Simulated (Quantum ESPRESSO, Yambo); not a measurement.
Related calculations, starting from SiO2 (Quartz).

```xyz
9
Lattice="4.9158 0.0000 0.0000 -2.4579 4.2572 0.0000 0.0000 0.0000 5.4091" Properties=species:S:1:pos:R:3 pbc="T T T"
Si    2.6068    0.0000    1.8030
Si   -1.3034    2.2576    3.6061
Si    1.1545    1.9996    0.0000
O    -0.2994    1.7633    4.7654
O     1.0805    3.1163    1.1594
O    -0.7811    3.6348    2.9624
O     1.6768    0.6224    0.6437
O     2.1585    2.4939    4.2497
O     3.5384    1.1409    2.4467
```

The cell and positions come from the Crystallography Open Database and are kept as given unless a step says otherwise.

Gaps on the mesh. One mesh (3×3×2), Godby-Needs plasmon pole, 281 bands in every cell; hydrostatic strain per length. Fractional positions are the same in all cells, though this structure has free coordinates, so these are clamped-ion slopes. Program: Yambo 5.3.0.

```csv
run,strain (%),LDA gap (eV),G0W0 gap (eV)
-2 %,-2,6.199,9.306
+0 %,0,5.801,8.849
+1 %,1,5.587,8.606
+2 %,2,5.361,8.349
```

Q: Fit the last column against the strain by a parabola and predict the withheld run, -1 % (strain = -1). How good is the prediction?

A parabola y = a + b x + c x² by least squares on 4 rows; the slopes between neighbouring rows, -0.2283, -0.2435 and -0.2561 eV per %, show how far the series bends.

G0W0: 8.849 −0.2390 x −0.0055 x² eV, with an r.m.s. residual of 0.000 eV. It predicts 9.083 eV; the run gave 9.080 eV, a miss of −0.003 eV, 0 % of the range of the series. The prediction is good.

At zero strain the slopes are −209 (LDA) and −239 (G0W0) meV per %. A change of 1 % in length is 3 % in volume, so the volume deformation potential of this gap is -7.97 eV in G0W0.

Limits: not at the basis limit; coarse k mesh.

Measured cost of this study's runs, whether or not they are used above (LDA, SiO2, 9 atoms, cutoff 72 Ry), on shared hosts:

| program | run | k-mesh | bands | hardware | runs | wall time |
| --- | --- | --- | --- | --- | --- | --- |
| Quantum ESPRESSO's pw.x | SCF | 6×6×4 | – | 4 MPI ranks of Arm Neoverse V1 | 5 | 68 to 96 s each |
| Quantum ESPRESSO's pw.x | states at fixed density | 3×3×2 | 281 | 4 MPI ranks of Arm Neoverse V1 | 5 | 54 to 64 s each |

Each time is that of one step. Some steps read the files of earlier runs, which need not all be listed here.

[Paths, hosts, dates, memory and timing lines, banners, echoed tables and standing remarks are left out of the program output.]

[Logs are printed without paths, hosts, clocks, repeated set-up lines and the standing remarks that a program may print on its own settings, such as how far it seeks lower states.]

[Runs of the session that timed out or met a known fault of the program may be left out.]

[Hosts, paths, dates, database ids (printed as entryN), source tags and the programs' standing remarks are cut or masked in the printed files.]

[This study's Quantum ESPRESSO runs used version 7.5.]
